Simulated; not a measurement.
**ZnO (P6_3mc): Mg_i (void), q = 0**

One charge state (0) of a interstitial in ZnO (P6_3mc), run in a cell of 72 host atoms with 1 Mg put in.

Method: plane-wave PAW DFT, r2SCAN; relaxation and single points of a defect supercell.

## 1. Starting point

The cell holds 73 atoms: 36 Zn, 36 O and 1 Mg. Its edges and angles: a = 9.705 Å, b = 9.705 Å, c = 10.424 Å, α = 90.0°, β = 90.0°, γ = 120.0°. It derives from ZnO (space group P6_3mc). Nearest the centre at fractional (0.667, 0.667, 0.095): Mg73 at 0.00 Å, O68 at 2.11 Å, O60 at 2.11 Å, Zn66 at 2.11 Å, O36 at 2.11 Å, Zn58 at 2.11 Å, Zn34 at 2.11 Å, Zn65 at 2.47 Å.

As a file:

```xyz
73
Lattice="9.7047 0.0000 0.0000 -4.8523 8.4045 0.0000 0.0000 0.0000 10.4244" Properties=species:S:1:pos:R:3 pbc="T T T"
Zn    1.6174    0.9338    2.6083
Zn    0.0000    1.8677    0.0022
O     1.6174    0.9338    4.5862
O     0.0000    1.8677    1.9801
Zn    1.6174    0.9338    7.8205
Zn    0.0000    1.8677    5.2144
O     1.6174    0.9338    9.7984
O     0.0000    1.8677    7.1923
Zn    0.0000    3.7353    2.6083
Zn   -1.6174    4.6692    0.0022
O     0.0000    3.7353    4.5862
O    -1.6174    4.6692    1.9801
Zn    0.0000    3.7353    7.8205
Zn   -1.6174    4.6692    5.2144
O     0.0000    3.7353    9.7984
O    -1.6174    4.6692    7.1923
Zn   -1.6174    6.5368    2.6083
Zn   -3.2349    7.4707    0.0022
O    -1.6174    6.5368    4.5862
O    -3.2349    7.4707    1.9801
Zn   -1.6174    6.5368    7.8205
Zn   -3.2349    7.4707    5.2144
O    -1.6174    6.5368    9.7984
O    -3.2349    7.4707    7.1923
Zn    4.8523    0.9338    2.6083
Zn    3.2349    1.8677    0.0022
O     4.8523    0.9338    4.5862
O     3.2349    1.8677    1.9801
Zn    4.8523    0.9338    7.8205
Zn    3.2349    1.8677    5.2144
O     4.8523    0.9338    9.7984
O     3.2349    1.8677    7.1923
Zn    3.2349    3.7353    2.6083
Zn    1.6174    4.6692    0.0022
O     3.2349    3.7353    4.5862
O     1.6174    4.6692    1.9801
Zn    3.2349    3.7353    7.8205
Zn    1.6174    4.6692    5.2144
O     3.2349    3.7353    9.7984
O     1.6174    4.6692    7.1923
Zn    1.6174    6.5368    2.6083
Zn    0.0000    7.4707    0.0022
O     1.6174    6.5368    4.5862
O     0.0000    7.4707    1.9801
Zn    1.6174    6.5368    7.8205
Zn    0.0000    7.4707    5.2144
O     1.6174    6.5368    9.7984
O     0.0000    7.4707    7.1923
Zn    8.0872    0.9338    2.6083
Zn    6.4698    1.8677    0.0022
O     8.0872    0.9338    4.5862
O     6.4698    1.8677    1.9801
Zn    8.0872    0.9338    7.8205
Zn    6.4698    1.8677    5.2144
O     8.0872    0.9338    9.7984
O     6.4698    1.8677    7.1923
Zn    6.4698    3.7353    2.6083
Zn    4.8523    4.6692    0.0022
O     6.4698    3.7353    4.5862
O     4.8523    4.6692    1.9801
Zn    6.4698    3.7353    7.8205
Zn    4.8523    4.6692    5.2144
O     6.4698    3.7353    9.7984
O     4.8523    4.6692    7.1923
Zn    4.8523    6.5368    2.6083
Zn    3.2349    7.4707    0.0022
O     4.8523    6.5368    4.5862
O     3.2349    7.4707    1.9801
Zn    4.8523    6.5368    7.8205
Zn    3.2349    7.4707    5.2144
O     4.8523    6.5368    9.7984
O     3.2349    7.4707    7.1923
Mg    3.2349    5.6030    0.9911
```

Known beforehand: the electronic dielectric constant, (5.30, 5.30, 5.34), and the static one, (10.07, 10.07, 10.93), from a response run on this crystal (DFPT, PBEsol) at that run's own cell.

The cell's shortest repeat is 9.7 Å.

The total moment is held at 2 μB.

## 2. Geometry, r2SCAN

Random displacements of about 0.05 Å break the site symmetry at the start, so that the relaxation can reach a distorted minimum if there is one. Forces are taken at one point at (¼, ¼, ¼). The moment is locked at 2 μB to get this spin state; other moments, where tried, are runs of their own.

File q0_M2.relax/input.yaml:

```yaml
crystal:
  lattice:
    - [3.23489549, 0.0, 0.0]
    - [-1.61744775, 2.80150168, 0.0]
    - [0.0, 0.0, 5.2122085]
  atoms:
    - { symbol: Zn, position: [0.66666667, 0.33333333, 0.50041752] }
    - { symbol: Zn, position: [0.33333333, 0.66666667, 0.00041752] }
    - { symbol: O, position: [0.66666667, 0.33333333, 0.87989248] }
    - { symbol: O, position: [0.33333333, 0.66666667, 0.37989248] }
  supercell: [3, 3, 2]
  defects:
    - { interstitial: { symbol: Mg, position: [0.666667, 0.666667, 0.095078] } }
basis:
  ecutwfc: 500
  xc_grid: 2
hamiltonian:
  xc: r2scan
  pseudopotentials: { kind: paw, paw: { folder: soft_1 } }
kpoints:
  mp_grid: { grid: [1, 1, 1], shift: [0.25, 0.25, 0.25] }
magnetization:
  spin_polarized: true
  initial_magnetization: 2
  spin_locking: { lock_magnetization: hard }
scf:
  occupations: { method: fixed }
  max_iter: 80
output:
  forces: true
  charged_corrections: { epsilon: [5.3, 5.3, 5.34], static_epsilon: [10.07, 10.07, 10.93] }
relax:
  f_tol: 0.02
  max_steps: 80
  random_displacement: { amplitude: 0.05, seed: 834 }
checkpoint:
  write: "../q0_M2.relax.run"
  compress: false
  write_wavefunctions: true
  write_every: 100000
```

Command:

```console
> dft run input.yaml --threads 4 --pin off --max-ram 15073MiB --backend cpu --events-out ev --progress --plain --runs-dir out
```

Numbers of over 12 decimals in the logs are rounded to 6 here.

Log:

```text
[... repeated set-up lines and file paths are left out, and long positions are rounded to six places ...]
Warning: This run holds its total moment fixed (magnetization.spin_locking.lock_magnetization: hard) and mixes its density by anderson or broyden (scf.mixing.algorithm, typed or taken by auto). [...]
Engine: dft, aarch64-unknown-linux-gnu
Pseudopotentials: kind: paw
Pseudopotential: Zn, paw, valence charge 12, recommended cutoff 500 eV (meta_gga), soft_1/Zn.paw
Pseudopotential: O, paw, valence charge 6, recommended cutoff 500 eV (meta_gga), soft_1/O.paw
Pseudopotential: Mg, paw, valence charge 10, recommended cutoff 500 eV (meta_gga), soft_1/Mg.paw
Functional definition: r2SCAN
  parameter k0 = 0.174
  parameter k1 = 0.065
  parameter a1 = 4.9479
  exchange = r2scan_x(k0 = k0, k1 = k1, a1 = a1)
  correlation = r2scan_c
Crystal: 73 atoms, lattice volume = 850.248 Å³
Basis set: ecut = 500 eV, 21561 PW (Γ), exchange–correlation on 144×144×160 points (8 copies of the dense FFT grid, shifted against one another)
Bands: 403, of which v1, the nominal top of the filled ones, is band 329 counted from 1 (328 counted from 0)
Symmetry: 1 space group operations
k-points: 1
Non-local potential: Zn, projectors of the file, l = 0: 2, l = 1: 2, l = 2: 3, l = 3: 1
Non-local potential: O, projectors of the file, l = 0: 2, l = 1: 2, l = 2: 1
Non-local potential: Mg, projectors of the file, l = 0: 3, l = 1: 2, l = 2: 1
PAW form: soft (Blöchl's): semilocal exchange-correlation on the pseudo side does not see the compensation charge
PAW frozen core: Zn, regenerated for the run's functional (the file was generated under x = pbe(κ = 0.804, μ = 0.219515), c = pbe(β = 0.066725))
PAW frozen core: O, regenerated for the run's functional (the file was generated under x = pbe(κ = 0.804, μ = 0.219515), c = pbe(β = 0.066725))
PAW frozen core: Mg, regenerated for the run's functional (the file was generated under x = pbe(κ = 0.804, μ = 0.219515), c = pbe(β = 0.066725))
PAW one-centre angular grid: Zn, 590 points (default); XC on 160 Gauss nodes
PAW one-centre angular grid: O, 302 points (default); XC on 160 Gauss nodes
PAW one-centre angular grid: Mg, 302 points (default); XC on 224 Gauss nodes
Initial density: superposition of atomic densities (chi_scale 0.1, normalization cell, long waves kept (reshape's long-wave potential 0.37 eV rms))
Starting moments: Σ|m| = 2 μB on 73 of 73 sites
Initial wavefunctions: pseudopotential atomic-orbital guess
Functional: x = r2scan, c = r2scan; τ floored in thin density (d = 2e-4 eV/Å³)
SCF iter   1: F=—  HF=-142154.345141 eV  |F-HF|=—  |Δ(HF+E_count)|=         —  Δρ=6.37e-2 (↑5.89e-2 ↓6.37e-2)  dr2=6.96e1  dr2_τ=3.77e-1  dr2_m=1.14e-1  M=2.000 μB ∫|m|=2.001 μB  β_m=1.20  ethr=3.10e-3  ⟨swp⟩=5.0  Hψ=2934  notcnv=0  defer=142
preconditioner: auto → Resta (q_TF=auto, 2.614 Å⁻¹)  ε∞=5.7  [insulator: Δε(μ)=0.471 eV  Ē_g=14.922 eV  n_scr=242 (ndim 8)  ℏωp=32.5 eV  f_vac=0.000  ε∞_Penn≈5.7]
spin=Collinear: Resta preconditioning applied to the charge; magnetization (m = ρ↑ − ρ↓) channel mixes plain (no charge-response kernel on spin).
SCF iter   2: F=—  HF=-142139.506901 eV  |F-HF|=—  |Δ(HF+E_count)|=    1.48e1  Δρ=3.26e-2 (↑3.26e-2 ↓3.21e-2)  dr2=2.28e1  dr2_τ=8.75e-2  dr2_m=2.70e-3  M=2.000 μB ∫|m|=2.069 μB  β_m=1.20  ethr=3.10e-3  ⟨swp⟩=2.0  Hψ=1467  notcnv=0  defer=139  κ⁻¹=1.0e0(r=1)
SCF iter   3: F=—  HF=-142136.849825 eV  |F-HF|=—  |Δ(HF+E_count)|=    2.66e0  Δρ=8.88e-3 (↑8.65e-3 ↓8.88e-3)  dr2=2.91e0  dr2_τ=1.45e-2  dr2_m=4.88e-3  M=2.000 μB ∫|m|=2.102 μB  β_m=1.20  ethr=3.10e-3  ⟨swp⟩=3.0  Hψ=1403  notcnv=0  defer=142  κ⁻¹=2.0e-2(r=2)
SCF iter   4: F=—  HF=-142136.379510 eV  |F-HF|=—  |Δ(HF+E_count)|=   4.70e-1  Δρ=4.44e-3 (↑4.17e-3 ↓4.44e-3)  dr2=4.98e-1  dr2_τ=5.95e-3  dr2_m=5.01e-3  M=2.000 μB ∫|m|=2.093 μB  β_m=1.20  ethr=4.43e-4  ⟨swp⟩=2.5  Hψ=1393  notcnv=0  defer=144  κ⁻¹=1.0e-2(r=3)
SCF iter   5: F=—  HF=-142136.700003 eV  |F-HF|=—  |Δ(HF+E_count)|=   3.20e-1  Δρ=3.66e-3 (↑3.66e-3 ↓3.54e-3)  dr2=1.87e-1  dr2_τ=1.49e-3  dr2_m=2.22e-4  M=2.000 μB ∫|m|=2.097 μB  β_m=1.20  ethr=7.57e-5  ⟨swp⟩=2.5  Hψ=1361  notcnv=0  defer=144  κ⁻¹=8.1e-4(r=4)
SCF iter   6: F=—  HF=-142136.799104 eV  |F-HF|=—  |Δ(HF+E_count)|=   9.91e-2  Δρ=1.33e-3 (↑1.04e-3 ↓1.33e-3)  dr2=2.95e-2  dr2_τ=2.75e-4  dr2_m=6.72e-4  M=2.000 μB ∫|m|=2.099 μB  β_m=1.20  ethr=2.84e-5  ⟨swp⟩=2.0  Hψ=1331  notcnv=0  defer=144  κ⁻¹=4.2e-4(r=5)
SCF iter   7: F=—  HF=-142136.781967 eV  |F-HF|=—  |Δ(HF+E_count)|=   1.71e-2  Δρ=4.86e-4 (↑4.86e-4 ↓4.83e-4)  dr2=3.95e-3  dr2_τ=4.22e-5  dr2_m=1.44e-5  M=2.000 μB ∫|m|=2.099 μB  β_m=1.20  ethr=4.48e-6  ⟨swp⟩=2.0  Hψ=1251  notcnv=0  defer=144  κ⁻¹=4.5e-5(r=6)
SCF iter   8: F=—  HF=-142136.787041 eV  |F-HF|=—  |Δ(HF+E_count)|=   5.07e-3  Δρ=3.24e-4 (↑3.24e-4 ↓3.21e-4)  dr2=1.08e-3  dr2_τ=1.43e-5  dr2_m=5.11e-6  M=2.000 μB ∫|m|=2.098 μB  β_m=1.20  ethr=6.01e-7  ⟨swp⟩=2.0  Hψ=1397  notcnv=0  defer=144  κ⁻¹=1.2e-5(r=7)
SCF iter   9: F=—  HF=-142136.794848 eV  |F-HF|=—  |Δ(HF+E_count)|=   7.81e-3  Δρ=2.93e-4 (↑2.93e-4 ↓2.87e-4)  dr2=1.28e-3  dr2_τ=3.58e-6  dr2_m=1.67e-6  M=2.000 μB ∫|m|=2.098 μB  β_m=1.20  ethr=1.64e-7  ⟨swp⟩=2.0  Hψ=1331  notcnv=0  defer=144  κ⁻¹=2.1e-6(r=8)
SCF iter  10: F=—  HF=-142136.794655 eV  |F-HF|=—  |Δ(HF+E_count)|=   1.93e-4  Δρ=1.76e-4 (↑1.76e-4 ↓1.75e-4)  dr2=5.42e-4  dr2_τ=1.48e-6  dr2_m=7.44e-8  M=2.000 μB ∫|m|=2.098 μB  β_m=1.20  ethr=1.64e-7  ⟨swp⟩=1.0  Hψ=669  notcnv=0  defer=144  κ⁻¹=4.7e-7(r=8)
SCF iter  11: F=—  HF=-142136.794311 eV  |F-HF|=—  |Δ(HF+E_count)|=   3.43e-4  Δρ=7.19e-5 (↑7.19e-5 ↓6.79e-5)  dr2=1.09e-4  dr2_τ=5.55e-7  dr2_m=2.82e-7  M=2.000 μB ∫|m|=2.098 μB  β_m=1.20  ethr=8.24e-8  ⟨swp⟩=3.0  Hψ=1240  notcnv=0  defer=144  κ⁻¹=2.7e-6(r=8)
SCF iter  12: F=—  HF=-142136.794263 eV  |F-HF|=—  |Δ(HF+E_count)|=   4.80e-5  Δρ=2.18e-5 (↑2.18e-5 ↓2.04e-5)  dr2=1.07e-5  dr2_τ=8.13e-8  dr2_m=5.63e-8  M=2.000 μB ∫|m|=2.098 μB  β_m=1.20  ethr=1.65e-8  ⟨swp⟩=2.5  Hψ=1327  notcnv=0  defer=144  κ⁻¹=4.0e-6(r=8)
SCF iter  13: F=-142136.794258 eV  HF=-142136.794256 eV  |F-HF|=1.57e-6  |Δ(HF+E_count)|=   7.34e-6  Δρ=9.84e-6 (↑9.59e-6 ↓9.84e-6)  dr2=1.39e-6  dr2_τ=1.59e-8  dr2_m=3.58e-9  M=2.000 μB ∫|m|=2.098 μB  ethr=1.52e-9  ⟨swp⟩=3.0  Hψ=2087  notcnv=0
SCF 1 converged in 13 iterations: F = -142136.794258 eV  dr2 = 1.39e-6
  greatest PAW one-centre occupation: 1.000 electrons in one spin orbital (limit 2), on the Mg atom at site 72 (counted from 0), in its partial waves of l = 0
[...]
SCF iter   2: F=—  HF=-142141.990583 eV  |F-HF|=—  |Δ(HF+E_count)|=   7.61e-4  Δρ=1.51e-4 (↑1.51e-4 ↓1.45e-4)  dr2=6.16e-4  dr2_τ=2.60e-6  dr2_m=1.30e-6  M=2.000 μB ∫|m|=2.082 μB  β_m=1.20  ethr=1.78e-7  ⟨swp⟩=2.0  Hψ=1531  notcnv=0  defer=144  κ⁻¹=1.0e0(r=1)
SCF iter   3: F=—  HF=-142141.990527 eV  |F-HF|=—  |Δ(HF+E_count)|=   5.64e-5  Δρ=8.70e-5 (↑7.86e-5 ↓8.70e-5)  dr2=1.75e-4  dr2_τ=1.03e-6  dr2_m=1.23e-6  M=2.000 μB ∫|m|=2.082 μB  β_m=1.20  ethr=9.35e-8  ⟨swp⟩=1.5  Hψ=670  notcnv=0  defer=138  κ⁻¹=9.8e-2(r=2)
SCF iter   4: F=—  HF=-142141.990512 eV  |F-HF|=—  |Δ(HF+E_count)|=   1.51e-5  Δρ=2.84e-5 (↑2.84e-5 ↓2.22e-5)  dr2=1.43e-5  dr2_τ=1.47e-7  dr2_m=4.22e-7  M=2.000 μB ∫|m|=2.082 μB  β_m=1.20  ethr=2.67e-8  ⟨swp⟩=2.5  Hψ=1244  notcnv=0  defer=138  κ⁻¹=5.7e-3(r=3)
SCF iter   5: F=—  HF=-142141.991205 eV  |F-HF|=—  |Δ(HF+E_count)|=   6.93e-4  Δρ=1.78e-5 (↑1.63e-5 ↓1.78e-5)  dr2=5.92e-6  dr2_τ=5.17e-8  dr2_m=3.35e-8  M=2.000 μB ∫|m|=2.082 μB  β_m=1.20  ethr=2.18e-9  ⟨swp⟩=2.0  Hψ=1282  notcnv=0  defer=138  κ⁻¹=1.7e-3(r=4)
SCF iter   6: F=—  HF=-142141.991206 eV  |F-HF|=—  |Δ(HF+E_count)|=   1.22e-6  Δρ=8.18e-6 (↑8.18e-6 ↓7.89e-6)  dr2=1.57e-6  dr2_τ=1.45e-8  dr2_m=4.33e-8  M=2.000 μB ∫|m|=2.082 μB  β_m=1.20  ethr=8.99e-10  ⟨swp⟩=3.0  Hψ=1350  notcnv=0  defer=138  κ⁻¹=4.6e-4(r=5)
SCF iter   7: F=—  HF=-142141.991207 eV  |F-HF|=—  |Δ(HF+E_count)|=   5.94e-7  Δρ=3.28e-6 (↑3.28e-6 ↓3.27e-6)  dr2=4.92e-7  dr2_τ=2.31e-9  dr2_m=4.25e-9  M=2.000 μB ∫|m|=2.082 μB  β_m=1.20  ethr=2.39e-10  ⟨swp⟩=2.0  Hψ=1291  notcnv=0  defer=138  κ⁻¹=7.4e-5(r=6)
SCF iter   8: F=—  HF=-142141.991207 eV  |F-HF|=—  |Δ(HF+E_count)|=   2.14e-8  Δρ=1.86e-6 (↑1.83e-6 ↓1.86e-6)  dr2=1.36e-7  dr2_τ=7.28e-10  dr2_m=1.28e-9  M=2.000 μB ∫|m|=2.082 μB  β_m=1.20  ethr=7.48e-11  ⟨swp⟩=3.0  Hψ=1318  notcnv=0  defer=138  κ⁻¹=2.5e-5(r=7)
SCF iter   9: F=—  HF=-142141.991207 eV  |F-HF|=—  |Δ(HF+E_count)|=   5.33e-9  Δρ=1.15e-6 (↑1.15e-6 ↓7.81e-7)  dr2=3.50e-8  dr2_τ=1.73e-10  dr2_m=9.41e-10  M=2.000 μB ∫|m|=2.082 μB  β_m=1.20  ethr=1.52e-11  ⟨swp⟩=3.0  Hψ=2128  notcnv=0  κ⁻¹=6.8e-6(r=8)
SCF iter  10: F=-142141.991207 eV  HF=-142141.991207 eV  |F-HF|=4.37e-10  |Δ(HF+E_count)|=   2.71e-9  Δρ=3.64e-7 (↑3.34e-7 ↓3.64e-7)  dr2=2.93e-9  dr2_τ=3.00e-11  dr2_m=8.40e-11  M=2.000 μB ∫|m|=2.082 μB  ethr=5.32e-12  ⟨swp⟩=2.5  Hψ=1474  notcnv=0
SCF 7 converged in 10 iterations: F = -142141.991207 eV  dr2 = 2.93e-9
relax step   7: F+E_penalty+E_count = -142141.99120664 eV  Δ(F+E_penalty+E_count) = -8.274e-4 eV  max|allowed force component| = 1.563e-2 eV/Å  Δτ_max = 0.0036 Å  (10 SCF iters, accepted)
NSCF: frozen V_eff on 1 k-points
the band table was solved once a step of the walk had ended and its energy, with any forces and stress, was formed, with the checks that follow a solve (3109 applications of the Hamiltonian). They found nothing against the state; [...]
iter 1 solved again at ethr=1.00e-12 eV; its pass at ethr=3.10e-3 eV (dr2=2.95e-9 eV) is discarded
SCF iter   1: F=—  HF=-142141.991207 eV  |F-HF|=—  |Δ(HF+E_count)|=         —  Δρ=3.65e-7 (↑3.33e-7 ↓3.65e-7)  dr2=2.91e-9  dr2_τ=2.82e-11  dr2_m=8.39e-11  M=2.000 μB ∫|m|=2.082 μB  β_m=1.20  ethr=1.00e-12  ⟨swp⟩=2.0  Hψ=2898  notcnv=0
SCF iter   2: F=-142141.991207 eV  HF=-142141.991207 eV  |F-HF|=2.33e-10  |Δ(HF+E_count)|=  4.07e-10  Δρ=2.57e-7 (↑2.52e-7 ↓2.57e-7)  dr2=2.02e-9  dr2_τ=1.19e-11  dr2_m=7.59e-12  M=2.000 μB ∫|m|=2.082 μB  ethr=1.00e-12  ⟨swp⟩=2.0  Hψ=1463  notcnv=0
SCF 8 converged in 2 iterations: F = -142141.991207 eV  dr2 = 2.02e-9
NSCF: frozen V_eff on 1 k-points
the band table was solved once a step of the walk had ended and its energy, with any forces and stress, was formed, with the checks that follow a solve (2257 applications of the Hamiltonian). They found nothing against the state; [...]
SCF converged after 2 iterations
Stability not checked: this state was not tested for a lower state beside it, because the mixer in use, unlike msr1, does not test its closes by its own steps (another_mixer; see scf.mixing.algorithm and scf.lower_state_search)
Magnetization: 2.0000 μB (330.0000 up, 328.0000 down)
Absolute magnetization: 2.1141 μB (∫|ρ↑−ρ↓|, with the PAW one-centre terms)
Spin contamination: 0.0008 ħ² per cell (⟨S²⟩ above its minimum at these occupations)
Per-site moments (μB) at R_I (Å): [(0.00365328, 0.813320), (0.00502567, 0.809311), (0.019609, 0.809384), [... 70 left out ...]
Free energy (F): -142141.991207 eV
Harris-Foulkes:  -142141.991207 eV  (|F-HF|=2.33e-10)
Internal energy: -142141.991207 eV  (E = F + TS)
E sigma→0 (E₀):  -142141.991207 eV
Fermi energy:    10.021180 (↑ 10.378652, ↓ 6.956652) eV
--- Per-component energies (eV) ---
  E_band       = 636.679135
  E_kinetic    = 11428.829843
  E_local      = -81160.405228  (includes V_loc(G=0)·N_el)
  E_nonlocal   = 31997.412269
  E_hartree    = 30544.858220
  E_xc         = -5078.297163
  E_vxc        = -5533.822069  (∫ρ·V_xc dr)
  E_paw        = -75302.379798  (= ΣΔE_a)
  E_vpaw       = -17510.892331  (= ΣTr[D̂ρ^β])
  E_aug_tail   = 0.011803  (compensation charges beyond the density's cutoff)
  E_vtau       = 325.828750  (kinetic-family band-sum trace: ∫τ·v_τ [+ j·A + Jᵃ·Aᵃ] dr)
  E_ewald      = -54564.270856
  E_core_change = -7.750296  (= ΣΔE_core)
  E_smearing   = -0.000000  (= −TS)
  E_closure    = 0.000000  (closes the sum)
  Σ components = -142141.991207   (vs F -142141.991207, Δ=0.00e0)
--- Forces (eV/Å), atoms counted from 1 ---
  atom   1  Zn    -0.00190156    -0.00178719     0.00100186
  atom   2  Zn    -0.00291505     0.00958814     0.00376372
  [... 30 atoms left out ...]
  atom  33  Zn    -0.00462632    -0.00120427     0.00002377
  atom  34  Zn    -0.00668065     0.00522746    -0.00606012
  [... 1 atom left out ...]
  atom  36  O      0.00663011    -0.00221898     0.00135931
  [... 4 atoms left out ...]
  atom  41  Zn    -0.00573879     0.00228831    -0.00183977
  [... 16 atoms left out ...]
  atom  58  Zn     0.00435108    -0.00451386     0.00247226
  [... 1 atom left out ...]
  atom  60  O      0.00019511     0.00107108    -0.00424804
  [... 4 atoms left out ...]
  atom  65  Zn    -0.00091761     0.00336346    -0.00062995
  atom  66  Zn    -0.01562000    -0.00392902     0.00593256
  [... 1 atom left out ...]
  atom  68  O      0.00643249    -0.00610661    -0.00339372
  [... 4 atoms left out ...]
  atom  73  Mg    -0.00054894    -0.00235285     0.00961375
  max |Σ_I F_I| component: 7.37e-3 eV/Å
--- Band table (eV) ---
  k-point 0 ↑: bands = ["-69.7236", "-34.8516", "-34.8469", "-34.8456", [... 395 left out ...] "17.8495", "17.9701", "18.0382", "18.1022"]
  k-point 0 ↓: bands = ["-69.7199", "-34.8472", "-34.8413", "-34.8409", [... 395 left out ...] "17.9133", "18.0273", "18.1062", "18.1629"]
--- Relaxed structure (7 steps of the walk, 7 accepted, 0 SCFs on fresh bases) ---
  F+E_penalty+E_count = -142141.99120664 eV   max|allowed force component| = 1.563e-2 eV/Å
  atoms:
    - { symbol: Zn, position: [0.221510, 0.111189, 0.251702] }
    - { symbol: Zn, position: [0.111341, 0.219959, 0.001356] }
    [... 30 atoms left out ...]
    - { symbol: Zn, position: [0.547021, 0.430689, 0.263644] }
    - { symbol: Zn, position: [0.408253, 0.536493, -0.016522] }
    [... 1 atom left out ...]
    - { symbol: O, position: [0.457025, 0.562284, 0.182555] }
    [... 4 atoms left out ...]
    - { symbol: Zn, position: [0.548160, 0.784097, 0.263905] }
    [... 16 atoms left out ...]
    - { symbol: Zn, position: [0.794911, 0.538666, -0.017102] }
    [... 1 atom left out ...]
    - { symbol: O, position: [0.771194, 0.561485, 0.182970] }
    [... 4 atoms left out ...]
    - { symbol: Zn, position: [0.902046, 0.785653, 0.263695] }
    - { symbol: Zn, position: [0.796412, 0.924689, -0.016002] }
    [... 1 atom left out ...]
    - { symbol: O, position: [0.770060, 0.875267, 0.183144] }
    [... 4 atoms left out ...]
    - { symbol: Mg, position: [0.666051, 0.666583, 0.087575] }
```

The job ended after 7.7 min (4 threads of Arm Neoverse V2, shared host; peak memory 5.1 GiB; 30 min of CPU time).

Step by step:

```tsv
step	energy less that of the first step (eV)	largest force component (eV/Å)
1	0.0000	5.3540
2	-3.1556	2.9955
3	-5.0861	0.4769
4	-5.0866	0.5973
5	-5.1835	0.1214
6	-5.1961	0.0366
7	-5.1969	0.0156
```

The atoms that moved most (Å, from the sites as typed, ahead of the random displacement, the mean shift of all atoms taken out):

```tsv
atom	dx	dy	dz	length
Zn34	-0.255	-0.160	-0.178	0.350
Zn66	0.011	0.301	-0.173	0.347
Zn58	0.252	-0.142	-0.184	0.343
O55	-0.012	0.179	-0.137	0.225
O15	-0.158	-0.088	-0.133	0.224
O63	0.149	-0.085	-0.103	0.200
Zn33	-0.012	-0.115	0.136	0.179
Zn41	-0.099	0.054	0.139	0.179
```

The largest force component ends at 0.0156 eV/Å, within the tolerance of 0.02 eV/Å. The energy fell by 5.20 eV, counted from the randomly displaced start.

Neighbours of Mg73 at the end:

```tsv
atom	distance (Å)
O36	2.017
O68	2.017
O60	2.028
O47	2.246
O39	2.247
O71	2.249
Zn58	2.418
Zn66	2.423
Zn34	2.423
```

(Part 1 of 2 ends here.)

[Logs are printed without paths, hosts, clocks, repeated set-up lines and the standing remarks that a program may print on its own settings, such as how far it seeks lower states.]

[Hosts, paths, dates, database ids (printed as entryN), source tags and the programs' standing remarks are cut or masked in the printed files.]

[A defect's name tells the site on which it was built; relaxed atoms can leave that site.]

[For some hosts the program warned that the k-mesh of the response run may be too coarse for force constants and the static dielectric constant; such warnings are not shown here.]
